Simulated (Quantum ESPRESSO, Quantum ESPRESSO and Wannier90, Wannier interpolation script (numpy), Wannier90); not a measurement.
# MnPd: Hall response under strain

Aim: follow the Hall conductivities of MnPd as the cell is strained.

Method: PBE, plane waves, spinors with spin–orbit coupling; Wannier interpolation, in Quantum ESPRESSO and Wannier90.

This is a report of a sequence of runs, with most program output left out.

In doubt: a PseudoDojo file used here is known to give poor structures and forces, which bears on pressures, cells, forces and phonons.

### 1. Starting point

The structure is tetragonal, space group P4/mmm (No. 123). Conventional cell: a = 2.877 Å, b = 2.877 Å, c = 3.585 Å, α = 90.00°, β = 90.00°, γ = 90.00°. Nearest to Mn lie 8 Pd at 2.71 Å and 4 Mn at 2.88 Å. Nearest to Pd lie 8 Mn at 2.71 Å and 4 Pd at 2.88 Å. Farther neighbours are not listed.

The cell is taken from the Crystallography Open Database. 

### 2. The state with spin–orbit coupling, Quantum ESPRESSO

Without spin–orbit coupling the anomalous Hall conductivity of a collinear magnet vanishes, so the run uses two-component states. It also sets the energy scale for the windows of the Wannier step. With the coupling on, the direction of the moments lowers the symmetry and decides which components may be finite.

Starting order: parallel moments, majority spin along (0.00, 0.00, 1.00).

scf.in

```
&control
  calculation = 'scf', prefix = 'w', outdir = './tmp', pseudo_dir = './pseudo'
/
&system
  ibrav = 0, nat = 2, ntyp = 2
  ecutwfc = 82
  occupations = 'smearing', smearing = 'fd', degauss = 0.003675
  nbnd = 55
  noncolin = .true., lspinorb = .true.
  starting_magnetization(1) = 0.350, angle1(1) = 0.0000, angle2(1) = 0.0000
/
&electrons
  conv_thr = 1e-09, mixing_beta = 0.4, mixing_mode = 'plain', electron_maxstep = 100
/
CELL_PARAMETERS angstrom
 2.87700000 0.00000000 0.00000000
 0.00000000 2.87700000 0.00000000
 0.00000000 0.00000000 3.58500000
ATOMIC_SPECIES
 Mn 1.0 Mn.upf
 Pd 1.0 Pd.upf
ATOMIC_POSITIONS crystal
 Mn 0.00000000 0.00000000 0.00000000
 Pd 0.50000000 0.50000000 0.50000000
K_POINTS automatic
 7 7 6 0 0 0
```

Launch:

```sh
$ OMP_NUM_THREADS=1 mpirun -n 4 pw.x -nk 4 -in scf.in > scf.out
```

Wall time 63 s (4 MPI ranks of Intel Xeon at 2.70GHz, shared host); 4.2 min of CPU time.

Numbers from this step:

```yaml
fermi_energy: 17.51 eV
magnetization: 0, 0, 4.39 μB
absolute_magnetization: 4.49 μB
```

The run ends ferromagnetic, in the typed pattern.

### 3. States on the Wannier mesh

This interface needs every point of a uniform mesh, without symmetry, and many empty states for the outer window.

nscf.in

```
&control
  calculation = 'nscf', prefix = 'w', outdir = './tmp', pseudo_dir = './pseudo', verbosity = 'low'
/
&system
  ibrav = 0, nat = 2, ntyp = 2
  ecutwfc = 82
  occupations = 'smearing', smearing = 'fd', degauss = 0.003675
  nbnd = 90
  noncolin = .true., lspinorb = .true.
  starting_magnetization(1) = 0.350, angle1(1) = 0.0000, angle2(1) = 0.0000
  nosym = .true., noinv = .true.
/
&electrons
  conv_thr = 1e-09, mixing_beta = 0.4, mixing_mode = 'plain', electron_maxstep = 100, diago_full_acc = .true.
/
CELL_PARAMETERS angstrom
 2.87700000 0.00000000 0.00000000
 0.00000000 2.87700000 0.00000000
 0.00000000 0.00000000 3.58500000
ATOMIC_SPECIES
 Mn 1.0 Mn.upf
 Pd 1.0 Pd.upf
ATOMIC_POSITIONS crystal
 Mn 0.00000000 0.00000000 0.00000000
 Pd 0.50000000 0.50000000 0.50000000
K_POINTS crystal
100
 0.0000000000 0.0000000000 0.0000000000 0.01000000
 0.0000000000 0.0000000000 0.2500000000 0.01000000
 0.0000000000 0.0000000000 0.5000000000 0.01000000
 ... (the rest of the uniform mesh)
```

Launch:

```sh
$ OMP_NUM_THREADS=1 mpirun -n 4 pw.x -nk 4 -in nscf.in > nscf.out
```

The job ended after 2.3 min (4 MPI ranks).

### 4. The interface to Wannier90

Overlaps between neighbouring points give spreads and the position operator; the spin matrices serve the spin current.

pw2wan.in

```
&inputpp
  outdir = './tmp', prefix = 'w', seedname = 'w'
  write_mmn = .true., write_amn = .true., write_spn = .true., spn_formatted = .true.
/
```

Launch:

```sh
$ OMP_NUM_THREADS=1 mpirun -n 4 pw2wannier90.x -in pw2wan.in > pw2wannier90.out
```

Run time: 36 s. Hardware: 4 MPI ranks; 2.3 min of CPU time.

### 5. Wannier90

Wannier90 first disentangles the subspace, then fixes the gauge.

w.win

```
num_wann = 36
num_bands = 74
exclude_bands = 1-16
dis_win_max = 61.93
dis_froz_max = 20.51
dis_num_iter = 200
dis_conv_tol = 1e-7
dis_mix_ratio = 0.8
num_iter = 200
conv_tol = 1e-6
conv_window = 4
num_print_cycles = 50
guiding_centres = true
spinors = true
spn_formatted = true
write_u_matrices = true
begin projections
f=0.000000,0.000000,0.000000:s;p;d
f=0.500000,0.500000,0.500000:s;p;d
end projections
begin unit_cell_cart
ang
 2.87700000 0.00000000 0.00000000
 0.00000000 2.87700000 0.00000000
 0.00000000 0.00000000 3.58500000
end unit_cell_cart
begin atoms_frac
Mn 0.00000000 0.00000000 0.00000000
Pd 0.50000000 0.50000000 0.50000000
end atoms_frac
mp_grid = 5 5 4
begin kpoints
 0.0000000000 0.0000000000 0.0000000000
 0.0000000000 0.0000000000 0.2500000000
 0.0000000000 0.0000000000 0.5000000000
 ... (the rest of the uniform mesh)
end kpoints
```

Launch:

```sh
$ OMP_NUM_THREADS=1 mpirun -n 4 wannier90.x w > wannier90.out
```

Numbers from this step:

| Quantity | Value |
| --- | --- |
| gauge-invariant spread | 23.87 Å² |
| diagonal spread | 0.004765 Å² |
| off-diagonal spread | 5.860 Å² |
| total spread | 29.74 Å² |

Interpolated by postw90 (geninterp) along a path through the zone, the model misses the run's bands near the Fermi energy by 18 meV r.m.s. (84 meV at most).

### 6. Interpolation on dense meshes

The Berry curvature peaks sharply where spin–orbit coupling splits states near the Fermi energy, so the sum is repeated on finer meshes, and a temperature smooths the occupation step.

A script takes Wannier90's subspace and gauge as they are, with no iterations of its own, and reads the exact spin matrices. Pairs of states closer than 0.02 eV are damped in the spin and orbital sums (the key broadening serves the optics alone). Meshes are rounded to multiples of the Wannier mesh, and the results are averaged over the point group, which imposes its zeros and equalities. The key l_leaves_out drops the listed p shells from the orbital operator. Vectors are given as (σ_yz, σ_zx, σ_xy). The axis is that of the majority spin, which the programs print as a positive magnetization (up less down electrons); the magnetic moment of electrons points against their spin, so papers that count along it give the other sign.

berry.in

```
seed = w
model = wannier90
reduce_mesh = true
fermi_energy = 17.50577
temperature = 100
threads = 4
electrons = 17
moments = 0.000 0.000 3.942  -0.000 0.000 0.348
meshes = 25 25 20  60 60 48  85 85 68
outer_window = 9.31 61.93
frozen_window = 9.31 20.51
l_leaves_out = 2 5  # p shells of the metals
broadening = 0.05
plane = -0.5 -0.5 -0.0  1 0 0  0 1 0
plane_points = 61
node_window = 0.2
node_mesh = 14
```

Launch:

```sh
$ python berry.py berry.in
```

It took 2.3 min on 4 threads; peak memory 0.45 GiB; 7.4 min of CPU time.

The model follows the run's bands within 1.5 eV of the Fermi energy to 18 meV r.m.s. and 84 meV at worst, inside the 50 and 400 meV that were set as limits.

On the meshes from coarse to fine the Hall conductivity along the spin axis at 100 K reads -217, -283 and -293 S/cm. The last step changes it by about 3 %.

On the meshes from coarse to fine the spin Hall component z:xy at 100 K reads -9, 56 and 45 (hbar/e) S/cm. The last step changes it by about 27 %, so the sum is not converged.

T = 100 K, mesh [85, 85, 68]. Anomalous Hall conductivity, xy against shift of the Fermi energy, zero at the neutral filling:

```tsv
shift of the Fermi energy (eV)	anomalous Hall conductivity, xy (S/cm)
-1.50	-1227
-1.40	-2135
-1.30	-3125
-1.20	-2455
-1.10	-1621
-1.00	-1478
-0.90	-1090
-0.80	-529
-0.65	-208
-0.55	-280
-0.45	-300
-0.35	-339
-0.25	-324
-0.15	-356
-0.05	-301
0.00	-292
0.05	-285
0.15	-288
0.25	-310
0.35	-354
0.45	-272
0.55	-410
0.65	-350
0.80	321
0.90	289
1.00	-307
1.10	-488
1.20	-215
1.30	-214
1.40	-146
1.50	-328
```

T = 100 K, mesh [85, 85, 68]. Spin Hall conductivity, z:xy against shift of the Fermi energy, zero at the neutral filling:

```tsv
shift of the Fermi energy (eV)	spin Hall conductivity, z:xy ((hbar/e) S/cm)
-1.50	594
-1.40	763
-1.30	1041
-1.20	834
-1.10	795
-1.00	914
-0.90	809
-0.80	608
-0.65	287
-0.55	221
-0.45	129
-0.35	91.6
-0.25	67.9
-0.15	38.6
-0.05	28.5
0.00	44.6
0.05	32
0.15	7.7
0.25	5.3
0.35	2.6
0.45	16.1
0.55	39.6
0.65	18.2
0.80	318
0.90	350
1.00	98.8
1.10	67.8
1.20	37.7
1.30	29.2
1.40	56.7
1.50	18.3
```

### 7. Self-consistent run, Quantum ESPRESSO

The cell is changed (axial strain +0.040, counted from the unstrained cell), and the chain is run anew.

Starting order: parallel moments, majority spin along (0.00, 0.00, 1.00).

The cell differs from the one that the last finished run ended in (a 2.877 → 2.821 Å, b 2.877 → 2.821 Å, c 3.585 → 3.728 Å).

scf.in, as its differences from that of step 2:

```diff
@@ -15,5 +15,5 @@
 CELL_PARAMETERS angstrom
- 2.87700000 0.00000000 0.00000000
- 0.00000000 2.87700000 0.00000000
- 0.00000000 0.00000000 3.58500000
+ 2.82113060 0.00000000 0.00000000
+ 0.00000000 2.82113060 0.00000000
+ 0.00000000 0.00000000 3.72840000
 ATOMIC_SPECIES
```

Launch:

```sh
$ OMP_NUM_THREADS=1 mpirun -n 4 pw.x -nk 4 -in scf.in > scf.out
```

Run time: 58 s. Hardware: 4 MPI ranks.

Numbers from this step:

```yaml
fermi_energy: 17.37 eV
magnetization: 0, 0, 4.36 μB
absolute_magnetization: 4.47 μB
```

The run ends ferromagnetic, in the typed pattern.

### 8. Wannier90

Wannier90 is run for this member, with up to 200 localisation steps.

w.win, as its differences from that of step 5:

```diff
@@ -3,4 +3,4 @@
 exclude_bands = 1-16
-dis_win_max = 61.93
-dis_froz_max = 20.51
+dis_win_max = 62.16
+dis_froz_max = 20.37
 dis_num_iter = 200
@@ -22,5 +22,5 @@
 ang
- 2.87700000 0.00000000 0.00000000
- 0.00000000 2.87700000 0.00000000
- 0.00000000 0.00000000 3.58500000
+ 2.82113060 0.00000000 0.00000000
+ 0.00000000 2.82113060 0.00000000
+ 0.00000000 0.00000000 3.72840000
 end unit_cell_cart
```

Launch:

```sh
$ OMP_NUM_THREADS=1 mpirun -n 4 wannier90.x w > wannier90.out
```

Read from the output:

- gauge-invariant spread: 23.70 Å²
- diagonal spread: 0.008049 Å²
- off-diagonal spread: 6.737 Å²
- total spread: 30.45 Å²

Interpolated by postw90 (geninterp) along a path through the zone, the model misses the run's bands near the Fermi energy by 21 meV r.m.s. (176 meV at most).

### 9. Berry-phase sums

The same sums are made on Wannier90's model.

berry.in

```
seed = w
model = wannier90
reduce_mesh = true
fermi_energy = 17.36723
temperature = 100
threads = 4
electrons = 17
moments = 0.000 0.000 3.939  0.000 0.000 0.330
meshes = 25 25 20  60 60 48  85 85 68
outer_window = 9.3 62.16
frozen_window = 9.3 20.37
l_leaves_out = 2 5  # p shells of the metals
broadening = 0.05
plane = -0.5 -0.5 -0.0  1 0 0  0 1 0
plane_points = 61
node_window = 0.2
node_mesh = 14
```

Launch:

```sh
$ python berry.py berry.in
```

The job ended after 4 min (4 threads; peak memory 1.3 GiB; 12 min of CPU time).

Counting electrons on the dense mesh moves the Fermi energy by +60 meV from the typed one; the mesh and smearing of the self-consistent run and the miss of the model all enter. All sums of the script use the moved value.

The model follows the run's bands within 1.5 eV of the Fermi energy to 21 meV r.m.s. and 176 meV at worst, inside the 50 and 400 meV that were set as limits.

On the meshes from coarse to fine the Hall conductivity along the spin axis at 100 K reads -164, -239 and -245 S/cm. The last step changes it by about 3 %.

On the meshes from coarse to fine the spin Hall component z:xy at 100 K reads 33, 51 and 46 (hbar/e) S/cm. The last step changes it by about 11 %, so the sum is not converged.

### 10. The other members

The remaining members follow the same steps, on meshes that follow the cell. Their meshes and the values on the three meshes of the zone sum are listed; a run whose values don't stand shows the reason.

```tsv
run	SCF mesh	Wannier mesh	finest sum	net moment (μB)	Hall value where the run is magnetic, else spin Hall, on the three meshes
volume strain -0.030	7×7×6	5×5×4	90×90×72	4.39	-279, -304, -310
volume strain -0.060	7×7×6	5×5×4	90×90×72	4.38	-343, -232, -226
axial strain -0.020	7×7×6	5×5×4	85×85×68	4.41	-365, -420, -398
```

### 11. Trends

```tsv
run	Hall conductivity along the spin axis (S/cm)	spin Hall conductivity ((hbar/e) S/cm)	miss along the path near the Fermi energy, r.m.s. (eV)
unstrained	-293	45	0.0176
axial strain +0.040	-245	46	0.0213
volume strain -0.030	-310	14	0.0191
volume strain -0.060	-226	2	0.0204
axial strain -0.020	-398	-19	0.018
```

The runs together. Table of anomalous Hall conductivity by shift of the Fermi energy, zero at the neutral filling:

```tsv
shift of the Fermi energy (eV)	unstrained (S/cm)	axial strain +0.040 (S/cm)	volume strain -0.030 (S/cm)	volume strain -0.060 (S/cm)	axial strain -0.020 (S/cm)
-1.4	-2135	-613	-1540	-1636	-2952
-1.2	-2455	-2865	-2693	-3371	-1777
-1.0	-1478	-1830	-1372	-1408	-1224
-0.8	-529	-1032	-836	-896	-396
-0.6	-157	-93.3	-362	-459	-85.7
-0.4	-350	-394	-286	-276	-345
-0.2	-324	-293	-355	-374	-362
0.0	-292	-245	-310	-226	-398
0.2	-354	-244	-226	-220	-322
0.4	-344	-324	-368	-429	-447
0.6	-347	-307	-445	-425	-480
0.8	321	-469	-77.8	-233	316
1.0	-307	515	-469	-241	-239
1.2	-215	-79.7	-197	-102	-391
1.4	-146	-146	-1.30	-174	-214
```

### 12. What came out

```
Hall conductivity along the spin axis, unstrained           : -293 S/cm, in doubt
Hall conductivity along the spin axis, axial strain +0.040  : -245 S/cm, in doubt
Hall conductivity along the spin axis, volume strain -0.030 : -310 S/cm
Hall conductivity along the spin axis, volume strain -0.060 : -226 S/cm
Hall conductivity along the spin axis, axial strain -0.020  : -398 S/cm
```

The Hall conductivity along the spin axis spans -398 to -226, but some of these values are in doubt, so no trend is shown. Atoms moved with the cell and were not relaxed. In doubt for unstrained: the Hall value (on the coarsest mesh the averaging over the point group removed a part that isn't small against it) and the spin Hall value (not converged in the mesh; on the coarsest mesh the averaging over the point group removed a part that isn't small against it). In doubt for axial strain +0.040: the Hall value (on the coarsest mesh the averaging over the point group removed a part that isn't small against it) and the spin Hall value (not converged in the mesh; on the coarsest mesh the averaging over the point group removed a part that isn't small against it). In doubt for volume strain -0.030: the spin Hall value (on the coarsest mesh the averaging over the point group removed a part that isn't small against it). In doubt for volume strain -0.060: the spin Hall value (the coarsest mesh lies far off, so two meshes alone agree; on the coarsest mesh the averaging over the point group removed a part that isn't small against it). In doubt for axial strain -0.020: the spin Hall value (not converged in the mesh; on the coarsest mesh the averaging over the point group removed a part that isn't small against it). The net moments of the self-consistent runs, an atom, are 2.19 μB (unstrained), 2.18 μB (axial strain +0.040), 2.19 μB (volume strain -0.030), 2.19 μB (volume strain -0.060) and 2.21 μB (axial strain -0.020). The last mesh step of the sums reaches 22 S/cm, and differences under that aren't resolved. Axial strain changes the main axis by the stated share at fixed volume. Only the intrinsic part is computed; wherever there are carriers, scattering adds side-jump and skew parts of either sign. The typed magnetic state was kept; it was not shown to be the lowest, and a real sample may order otherwise.

[Logs and program files are shortened in this print: banners, set-up blocks, solver, clock and traceback lines can be left out without a mark of their own.]

[Logs are printed without paths, hosts, clocks, repeated set-up lines and the standing remarks that a program may print on its own settings, such as how far it seeks lower states.]

[Hosts, paths, dates, database ids (printed as entryN), source tags and the programs' standing remarks are cut or masked in the printed files.]

[Where a cell is said to come from a database of computed structures, the database is the Materials Project.]

[Lattice constants of own cells that a recipe calls measured were typed without a cited source.]

[This study's Quantum ESPRESSO runs used version 7.5.]
